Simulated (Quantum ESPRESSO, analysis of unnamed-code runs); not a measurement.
Computed results, one entry a study.

**Vibrations at C_N in AlN (P6_3mc) from displaced atoms (Quantum ESPRESSO)**

The cell holds 72 atoms: 36 Al, 35 N and 1 C. Cell: a = 9.343 Å, b = 9.343 Å, c = 9.974 Å, α = 90.0°, β = 90.0°, γ = 120.0°. It derives from AlN. Nearest the centre at fractional (0.556, 0.444, 0.440): C35 at 0.03 Å, Al33 at 1.89 Å, Al58 at 1.89 Å, Al26 at 1.89 Å, Al34 at 1.90 Å, Al37 at 3.00 Å, N60 at 3.11 Å, N28 at 3.11 Å. The cell carries charge −1.

* method: Quantum ESPRESSO plane-wave DFT, PBE, JTH 2.0 PBE potentials; relaxation of all atoms of a defect supercell at fixed charge in a uniform background (and 2 further levels or steps)
* program: Quantum ESPRESSO 7.5 and analysis of the unnamed code runs 0.2.0
* settings of one run: cutoff 544.228 eV, 152 bands, potential files Al: Al.GGA_PBE-JTH.UPF, C: C.GGA_PBE-JTH.UPF, N: N.GGA_PBE-JTH.UPF, valence Al: 3.0, C: 4.0, N: 5.0 e, potential kinds Al: paw, C: paw, N: paw
* cost: 31 runs, 11 min in all on 4 MPI ranks of Arm Neoverse V2, shared host (the runs of this entry)
* notes: The cell carries charge −1 in a uniform background. The program’s warnings: negative rho. Limits: harmonic modes at zero temperature, one cell at the zone centre, and PBE’s own bond lengths, which move frequencies by a few per cent; hydrogen in a bridge or a short hydrogen bond is strongly anharmonic, and modes on the outer displaced atoms depend on the cut.
* atoms displaced: 5
* highest modes: 853 (2 modes), 779, 555, 466 (2 modes) cm⁻¹
* highest mode lies on: C35, share 0.80

The highest mode lies at 853 cm⁻¹, with a share of 0.80 on C35. In the relaxed cell the nearest neighbours of C35 are Al58 at 1.88 Å, Al34 at 1.88 Å and Al26 at 1.88 Å.

[Hosts, paths, dates, database ids (printed as entryN), source tags and the programs' standing remarks are cut or masked in the printed files.]
